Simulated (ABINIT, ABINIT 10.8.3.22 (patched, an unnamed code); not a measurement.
# How the form of the self-energy moves the gap of AlN (F-43m)

Wanted: the gap of AlN (F-43m) under several approximations, with cost.

Program: ABINIT 10.8.3.22 (patched build). Level of theory: PBE and many-body steps on it, plane waves. Results are calculated unless marked as measured.

## (1) The structure

It takes space group F-43m (No. 216, cubic). Conventional cell: a = 4.368 Å, b = 4.368 Å, c = 4.368 Å, α = 90.00°, β = 90.00°, γ = 90.00°. Nearest to Al lie 4 N at 1.89 Å. Nearest to N lie 4 Al at 1.89 Å. Farther neighbours and most contacts between anions are not listed.

The cell and positions are those that the Materials Project relaxed with its own functionals (PBE, PBE+U or r2SCAN), kept fixed. This is not the form that AlN usually takes at ambient conditions.

## (2) Empty states on the mesh, 6×6×6 mesh, 72 bands

This step: ABINIT 10.8.3.22 (patched build); DFT, PBE, plane waves, norm-conserving pseudopotentials.

The sums over transitions need many empty states on a uniform mesh; this step solves for them.

Input file run.abi:

```
acell 3*1.0 Angstrom
rprim 
  -0.000000000000 2.183993559600 2.183993559600
  2.183993559600 -0.000000000000 2.183993559600
  2.183993559600 2.183993559600 -0.000000000000
ntypat 2
znucl 13 7
natom 2
typat 1 2
xred 
  0.000000000000 0.000000000000 0.000000000000
  0.750000000000 0.750000000000 0.750000000000
pp_dirpath "pseudos"
pseudos "Al.upf, N.upf"
ecut 36
ngkpt 6 6 6
nshiftk 1
shiftk 0 0 0
kptopt 1
chksymbreak 0
iscf -2
irdden 1
istwfk *1
nband 72
nbdbuf 6
tolwfr 1e-09
nstep 60
prtvol 0
indata_prefix "in"
outdata_prefix "out"
tmpdata_prefix "tmp"
```

Command:

```
> abinit run.abi > log
```

Numbers of over 12 decimals in the logs are rounded to 6 here.

The program printed:

```text
.Version 10.8.3.22 of ABINIT. v10.8.2 released Aug 2026.

 Symmetries : space group F-4 3 m (#216); Bravais cF (face-center cubic)
[... echo of the input left out ...]
== DATASET  1 ==================================================================
-   mpi_nproc: 1, omp_nthreads: -1 (-1 if OMP is not activated)

--- !DatasetInfo
iteration_state: {dtset: 1, }
dimensions: {natom: 2, nkpt: 16, mband: 72, nsppol: 1, nspinor: 1, nspden: 1, mpw: 1464, }
cutoff_energies: {ecut:  36.0, pawecutdg:  -1.0, }
[...]
3.32521    3.32521    4.00716    4.00716    4.00716    4.01306    4.14161    4.14161
   4.40198    4.40198    4.40198    4.50451    4.67969    4.68073    4.69915    4.69915
 prteigrs : prtvol=0 or 1, do not print more k-points.

== END DATASET(S) ==============================================================
================================================================================

 -outvars: echo values of variables after computation  --------
            nband          72
             nkpt          16
          spgroup         216
 [... the other variables as echoed above ...]

 Calculation completed.
```

Run time: 30 s. Hardware: 1 MPI rank of Arm Neoverse V1, shared host; peak memory 0.08 GiB.

This step gave:

```yaml
gap: 3.325 eV
k_of_the_valence_top: 0, 0, 0
k_of_the_conduction_bottom: 0.5, 0.5, 0
least_direct_gap: 4.192 eV
k_points_computed: 16
lowest_point_of_the_top_converged_band_above_the_valence_top: 106.1802 eV
```

On this mesh the gap is 3.325 eV.

The density comes from a self-consistent run that is not shown.

## (3) Screening, 6×6×6 mesh, 29 bands, screening to 141.5 eV

The RPA dielectric matrix is built and inverted for each q.

This step: RPA screening on PBE, plane waves, norm-conserving pseudopotentials.

Edit run.abi of step 2 so:

```diff
@@ -20,10 +20,11 @@
 chksymbreak 0
-iscf -2
-irdden 1
 istwfk *1
-nband 72
-nbdbuf 6
-tolwfr 1e-09
-nstep 60
-prtvol 0
+occopt 1
+irdwfk 1
+optdriver 3
+nband 29
+ecuteps 5.2
+inclvkb 2
+awtr 1
+symchi 1
 indata_prefix "in"
```

Command:

```
> abinit run.abi > log
```

The program printed:

```text
.Version 10.8.3.22 of ABINIT. v10.8.2 released Aug 2026.

 Symmetries : space group F-4 3 m (#216); Bravais cF (face-center cubic)
[... echo of the input left out ...]
== DATASET  1 ==================================================================
-   mpi_nproc: 1, omp_nthreads: -1 (-1 if OMP is not activated)

--- !DatasetInfo
iteration_state: {dtset: 1, }
dimensions: {natom: 2, nkpt: 16, mband: 29, nsppol: 1, nspinor: 1, nspden: 1, mpw: 1464, }
cutoff_energies: {ecut:  36.0, pawecutdg:  -1.0, }
electrons: {nelect:   8.00000000E+00, charge:   0.00000000E+00, occopt:   1.00000000E+00, tsmear:   1.00000000E-02, }

 SCREENING: Calculation of the susceptibility and dielectric matrices

 Based on a program developped by R.W. Godby, V. Olevano, G. Onida, and L. Reining.
 Incorporated in ABINIT by V. Olevano, G.-M. Rignanese, and M. Torrent.
.Using double precision arithmetic ; gwpc =  8

[... cell and pseudopotentials left out ...]
--------------------------------------------------------------------------------

 ==== K-mesh for the wavefunctions ====
 Number of points in the irreducible wedge :    16
[... list of points left out ...]
 Together with 24 symmetry operations and time-reversal symmetry
 yields   216 points in the full Brillouin Zone.

 ==== Q-mesh for the screening function ====
 Number of points in the irreducible wedge :    16
[... list of points left out ...]
 Together with 24 symmetry operations and time-reversal symmetry
 yields   216 points in the full Brillouin Zone.

 setmesh: FFT mesh size selected  =    24x   24x   24
          total number of points  =        13824

 vcoul_init : cutoff-mode = AUXILIARY_FUNCTION
 q-points for optical limit:   1
     1)      0.000010    0.000020    0.000030

- screening: taking advantage of time-reversal symmetry
- Maximum band index for partially occupied states nbvw = 4
- Remaining bands to be divided among processors   nbcw = 25
- Number of bands treated by each node ~25

 Number of electrons calculated from density =    8.0000; Expected =    8.0000
 average of density, n =  0.056900
 r_s =    1.6129
 omega_plasma =   23.0097 [eV]

 calculating chi0 at frequencies [eV] :
  1    0.000000E+00    0.000000E+00
  2    0.000000E+00    2.300966E+01

--------------------------------------------------------------------------------
  q-point number  1        q = ( 0.000000, 0.000000, 0.000000) [r.l.u.]
--------------------------------------------------------------------------------
[... chi0 elements left out ...]
 For q-point:  0.000010 0.000020 0.000030
  dielectric constant =   4.3687
  dielectric constant without local fields =   4.7931

  Average fulfillment of the sum rule on Im[epsilon] for q-point    1 :     55.30  [%]
[... wings left out ...]
  q-point number  2        q = ( 0.166667, 0.000000, 0.000000) [r.l.u.]
--------------------------------------------------------------------------------
[... chi0 elements left out ...]
  Average fulfillment of the sum rule on Im[epsilon] for q-point    2 :     82.16  [%]

 [... 14 further q-points ...]
```

It took 25 s on 1 MPI rank; peak memory 0.17 GiB.

Numbers from this step:

```yaml
eps_infinity_with_local_fields_on_this_mesh_along_the_program_s_q_direction: 4.369
the_same_without_local_fields: 4.793
plasma_frequency: 23.01 eV
plane_waves_in_the_screening_matrix: 65
```

Local fields lower ε∞ by 9 %.

## (4) G0W0, Godby-Needs plasmon pole

The self-energy is evaluated for the states that the input lists, and the levels follow from it, in one-shot runs by the linearised quasiparticle equation.

This step: G0W0 on PBE, plane waves, norm-conserving pseudopotentials.

Edit run.abi of step 3 so:

```diff
@@ -23,8 +23,17 @@
 irdwfk 1
-optdriver 3
+optdriver 4
 nband 29
+gwcalctyp 0
+ecutsigx 36
+symsigma 1
+nkptgw 2
+kptgw 
+  0.0000000000 0.0000000000 0.0000000000
+  0.5000000000 0.5000000000 0.0000000000
+bdgw 
+  2 8
+  3 6
 ecuteps 5.2
-inclvkb 2
-awtr 1
-symchi 1
+irdscr 1
+ppmodel 1
 indata_prefix "in"
```

Command:

```
> abinit run.abi > log
```

The program printed:

```text
.Version 10.8.3.22 of ABINIT. v10.8.2 released Aug 2026.

 Symmetries : space group F-4 3 m (#216); Bravais cF (face-center cubic)
[... echo of the input left out ...]
== DATASET  1 ==================================================================
-   mpi_nproc: 1, omp_nthreads: -1 (-1 if OMP is not activated)

--- !DatasetInfo
iteration_state: {dtset: 1, }
dimensions: {natom: 2, nkpt: 16, mband: 29, nsppol: 1, nspinor: 1, nspden: 1, mpw: 1464, }
cutoff_energies: {ecut:  36.0, pawecutdg:  -1.0, }
electrons: {nelect:   8.00000000E+00, charge:   0.00000000E+00, occopt:   1.00000000E+00, tsmear:   1.00000000E-02, }

 SIGMA: Calculation of the GW corrections

 Based on a program developped by R.W. Godby, V. Olevano, G. Onida, and L. Reining.
 Incorporated in ABINIT by V. Olevano, G.-M. Rignanese, and M. Torrent.
.Using double precision arithmetic ; gwpc =  8

[... cell and pseudopotentials left out ...]
--------------------------------------------------------------------------------

 ==== K-mesh for the wavefunctions ====
 Number of points in the irreducible wedge :    16
[... list of points left out ...]
 Together with 24 symmetry operations and time-reversal symmetry
 yields   216 points in the full Brillouin Zone.

 ==== Q-mesh for screening function ====
 Number of points in the irreducible wedge :    16
[... list of points left out ...]
 Together with 24 symmetry operations and time-reversal symmetry
 yields   216 points in the full Brillouin Zone.

 vcoul_init : cutoff-mode = AUXILIARY_FUNCTION
 q-points for optical limit:   1
     1)      0.000010    0.000020    0.000030
 setmesh: FFT mesh size selected  =    32x   32x   32
          total number of points  =        32768

 Number of electrons calculated from density =    8.0000; Expected =    8.0000
 average of density, n =  0.056900
 r_s =    1.6129
 omega_plasma =   23.0097 [eV]

 === KS Band Gaps ===
  >>>> For spin  1
   Minimum direct gap =   4.1921 [eV], located at k-point      :   0.0000  0.0000  0.0000
   Fundamental gap    =   3.3248 [eV], Top of valence bands at :   0.0000  0.0000  0.0000
                                       Bottom of conduction at :   0.5000  0.5000  0.0000
 SIGMA fundamental parameters:
 PLASMON POLE MODEL  1
 number of plane-waves for SigmaX                 1459
 number of plane-waves for SigmaC and W             65
 number of plane-waves for wavefunctions          1459
 number of bands                                    29
 number of independent spin polarizations            1
 number of spinorial components                      1
 number of k-points in IBZ                          16
 number of q-points in IBZ                          16
 number of symmetry operations                      24
 number of k-points in BZ                          216
 number of q-points in BZ                          216
 number of frequencies for dSigma/dE                 9
 frequency step for dSigma/dE [eV]                0.25
 number of omega for Sigma on real axis              0
 max omega for Sigma on real axis  [eV]           0.00
 zcut for avoiding poles [eV]                     0.10

 EPSILON^-1 parameters (SCR file):
 dimension of the eps^-1 matrix on file             65
 dimension of the eps^-1 matrix used                65
 number of plane-waves for wavefunctions          1459
 number of bands                                    29
 number of q-points in IBZ                          16
 number of frequencies                               2
 number of real frequencies                          1
 number of imag frequencies                          1

 matrix elements of self-energy operator (all in [eV])

 Perturbative Calculation

--- !SelfEnergy_ee
iteration_state: {dtset: 1, }
kpoint     : [   0.000,    0.000,    0.000, ]
spin       : 1
KS_gap     :    4.192
QP_gap     :    5.440
Delta_QP_KS:    1.248
data: !SigmaeeData |
     Band     E0 <VxcDFT>   SigX SigC(E0)      Z dSigC/dE  Sig(E)    E-E0       E
        2   5.159 -16.959 -20.996   3.530   0.791  -0.264 -17.360  -0.400   4.758
        3   5.159 -16.959 -20.996   3.530   0.791  -0.264 -17.360  -0.400   4.758
        4   5.159 -16.959 -20.996   3.530   0.791  -0.264 -17.360  -0.400   4.758
        5   9.351 -12.531  -8.056  -3.441   0.820  -0.220 -11.683   0.848  10.199
        6  17.748  -9.892  -4.092  -4.673   0.816  -0.226  -8.972   0.920  18.668
        7  17.748  -9.892  -4.092  -4.673   0.816  -0.226  -8.972   0.920  18.668
        8  17.748  -9.892  -4.092  -4.673   0.816  -0.226  -8.972   0.920  18.668

--- !SelfEnergy_ee
iteration_state: {dtset: 1, }
kpoint     : [   0.500,    0.500,    0.000, ]
spin       : 1
KS_gap     :    5.100
QP_gap     :    6.411
Delta_QP_KS:    1.311
data: !SigmaeeData |
     Band     E0 <VxcDFT>   SigX SigC(E0)      Z dSigC/dE  Sig(E)    E-E0       E
        3   3.383 -15.432 -20.146   3.746   0.786  -0.271 -16.193  -0.761   2.622
        4   3.383 -15.432 -20.146   3.746   0.786  -0.271 -16.193  -0.761   2.622
        5   8.483  -9.206  -5.016  -3.532   0.837  -0.195  -8.656   0.550   9.033
        6  13.810  -9.461  -4.383  -4.062   0.839  -0.192  -8.608   0.852  14.663

== END DATASET(S) ==============================================================
================================================================================

 -outvars: echo values of variables after computation  --------
           etotal      0.0000000000E+00
            nband          29
             nkpt          16
          spgroup         216
 [... the other variables as echoed above ...]

 Calculation completed.
```

Elapsed: 4.5 s, on 1 MPI rank; peak memory 0.18 GiB.

This step gave:

| Property | Result |
| --- | --- |
| G0W0 gap on the points computed | 4.275 eV |
| starting gap on the mesh | 3.325 eV |
| k of the valence top | 0, 0, 0 |
| k of the conduction bottom | 0.5, 0.5, 0 |
| Z at the valence top | 0.791 |
| Z at the conduction bottom | 0.837 |
| least direct G0W0 gap on the computed points | 5.441 eV |

The gap on the mesh goes from 3.32 eV to 4.27 eV, a correction of +0.95 eV.

## (5) G0W0, Hybertsen-Louie plasmon pole

Edit run.abi of step 4 so:

```diff
@@ -37,3 +37,3 @@
 irdscr 1
-ppmodel 1
+ppmodel 2
 indata_prefix "in"
```

Command:

```
> abinit run.abi > log
```

The program printed:

```text
.Version 10.8.3.22 of ABINIT. v10.8.2 released Aug 2026.

 Symmetries : space group F-4 3 m (#216); Bravais cF (face-center cubic)
[... echo of the input left out ...]
== DATASET  1 ==================================================================
-   mpi_nproc: 1, omp_nthreads: -1 (-1 if OMP is not activated)

--- !DatasetInfo
iteration_state: {dtset: 1, }
dimensions: {natom: 2, nkpt: 16, mband: 29, nsppol: 1, nspinor: 1, nspden: 1, mpw: 1464, }
cutoff_energies: {ecut:  36.0, pawecutdg:  -1.0, }
electrons: {nelect:   8.00000000E+00, charge:   0.00000000E+00, occopt:   1.00000000E+00, tsmear:   1.00000000E-02, }

 SIGMA: Calculation of the GW corrections

 Based on a program developped by R.W. Godby, V. Olevano, G. Onida, and L. Reining.
 Incorporated in ABINIT by V. Olevano, G.-M. Rignanese, and M. Torrent.
.Using double precision arithmetic ; gwpc =  8

[... cell and pseudopotentials left out ...]
--------------------------------------------------------------------------------

 ==== K-mesh for the wavefunctions ====
 Number of points in the irreducible wedge :    16
[... list of points left out ...]
 Together with 24 symmetry operations and time-reversal symmetry
 yields   216 points in the full Brillouin Zone.

 ==== Q-mesh for screening function ====
 Number of points in the irreducible wedge :    16
[... list of points left out ...]
 Together with 24 symmetry operations and time-reversal symmetry
 yields   216 points in the full Brillouin Zone.

 vcoul_init : cutoff-mode = AUXILIARY_FUNCTION
 q-points for optical limit:   1
     1)      0.000010    0.000020    0.000030
 setmesh: FFT mesh size selected  =    32x   32x   32
          total number of points  =        32768

 Number of electrons calculated from density =    8.0000; Expected =    8.0000
[...]
number of omega for Sigma on real axis              0
 max omega for Sigma on real axis  [eV]           0.00
 zcut for avoiding poles [eV]                     0.10

 EPSILON^-1 parameters (SCR file):
 dimension of the eps^-1 matrix on file             65
 dimension of the eps^-1 matrix used                65
 number of plane-waves for wavefunctions          1459
 number of bands                                    29
 number of q-points in IBZ                          16
 number of frequencies                               2
 number of real frequencies                          1
 number of imag frequencies                          1

 matrix elements of self-energy operator (all in [eV])

 Perturbative Calculation

--- !SelfEnergy_ee
iteration_state: {dtset: 1, }
kpoint     : [   0.000,    0.000,    0.000, ]
spin       : 1
KS_gap     :    4.192
QP_gap     :    5.440
Delta_QP_KS:    1.248
data: !SigmaeeData |
     Band     E0 <VxcDFT>   SigX SigC(E0)      Z dSigC/dE  Sig(E)    E-E0       E
        2   5.159 -16.959 -20.996   3.292   0.832  -0.202 -17.579  -0.620   4.539
        3   5.159 -16.959 -20.996   3.292   0.832  -0.202 -17.579  -0.620   4.539
        4   5.159 -16.959 -20.996   3.292   0.832  -0.202 -17.579  -0.620   4.539
[...]
--- !SelfEnergy_ee
iteration_state: {dtset: 1, }
kpoint     : [   0.500,    0.500,    0.000, ]
spin       : 1
KS_gap     :    5.100
QP_gap     :    6.534
Delta_QP_KS:    1.434
data: !SigmaeeData |
     Band     E0 <VxcDFT>   SigX SigC(E0)      Z dSigC/dE  Sig(E)    E-E0       E
[...]
5   8.483  -9.206  -5.016  -3.745   0.861  -0.161  -8.822   0.383   8.866
        6  13.810  -9.461  -4.383  -4.228   0.862  -0.159  -8.728   0.732  14.543

== END DATASET(S) ==============================================================
================================================================================

 -outvars: echo values of variables after computation  --------
           etotal      0.0000000000E+00
            nband          29
             nkpt          16
          spgroup         216
 [... the other variables as echoed above ...]

 Calculation completed.
```

Run time: 4.9 s. Hardware: 1 MPI rank; peak memory 0.18 GiB.

Numbers from this step:

* G0W0 gap on the points computed: 4.327 eV
* starting gap on the mesh: 3.325 eV
* k of the valence top: 0, 0, 0
* k of the conduction bottom: 0.5, 0.5, 0
* Z at the valence top: 0.832
* Z at the conduction bottom: 0.861
* least direct G0W0 gap on the computed points: 5.440 eV

Against G0W0 in ABINIT (6×6×6 mesh, 29 bands, screening to 141.5 eV, Godby-Needs plasmon pole), the gap moves by +0.052 eV.

## (6) G0W0, Engel-Farid plasmon pole

Edit run.abi of step 5 so:

```diff
@@ -37,3 +37,3 @@
 irdscr 1
-ppmodel 2
+ppmodel 4
 indata_prefix "in"
```

Command:

```
> abinit run.abi > log
```

The program printed:

```text
.Version 10.8.3.22 of ABINIT. v10.8.2 released Aug 2026.

 Symmetries : space group F-4 3 m (#216); Bravais cF (face-center cubic)
[... echo of the input left out ...]
== DATASET  1 ==================================================================
-   mpi_nproc: 1, omp_nthreads: -1 (-1 if OMP is not activated)

--- !DatasetInfo
iteration_state: {dtset: 1, }
dimensions: {natom: 2, nkpt: 16, mband: 29, nsppol: 1, nspinor: 1, nspden: 1, mpw: 1464, }
cutoff_energies: {ecut:  36.0, pawecutdg:  -1.0, }
[...]
Band     E0 <VxcDFT>   SigX SigC(E0)      Z dSigC/dE  Sig(E)    E-E0       E
[...]
5   8.483  -9.206  -5.016  -3.680   0.848  -0.179  -8.774   0.432   8.915
        6  13.810  -9.461  -4.383  -4.179   0.851  -0.176  -8.696   0.764  14.575

== END DATASET(S) ==============================================================
================================================================================

 -outvars: echo values of variables after computation  --------
           etotal      0.0000000000E+00
            nband          29
             nkpt          16
          spgroup         216
 [... the other variables as echoed above ...]

 Calculation completed.
```

Run time: 3.6 s. Hardware: 1 MPI rank; peak memory 0.18 GiB.

Numbers from this step:

```
G0W0 gap on the points computed              : 4.275 eV
starting gap on the mesh                     : 3.325 eV
k of the valence top                         : 0, 0, 0
k of the conduction bottom                   : 0.5, 0.5, 0
least direct G0W0 gap on the computed points : 5.472 eV
```

Against G0W0 in ABINIT (6×6×6 mesh, 29 bands, screening to 141.5 eV, Godby-Needs plasmon pole), the gap moves by +0.000 eV.

(Part 1 of 2 ends here.)

[Paths, hosts, dates, memory and timing lines, banners, echoed tables and standing remarks are left out of the program output.]

[Logs are printed without paths, hosts, clocks, repeated set-up lines and the standing remarks that a program may print on its own settings, such as how far it seeks lower states.]

[Runs of the session that timed out or met a known fault of the program may be left out.]

[Hosts, paths, dates, database ids (printed as entryN), source tags and the programs' standing remarks are cut or masked in the printed files.]

[G0W0 gaps are taken among the corrected bands and points alone; a level outside them can change the order at an edge.]

[Where the unnamed code stands beside ABINIT at settings called matched, ABINIT's density can come from a denser mesh and the files from another edition; pairs whose starting gaps differed by over 0.03 eV were left out, so agreement reads better than it is.]
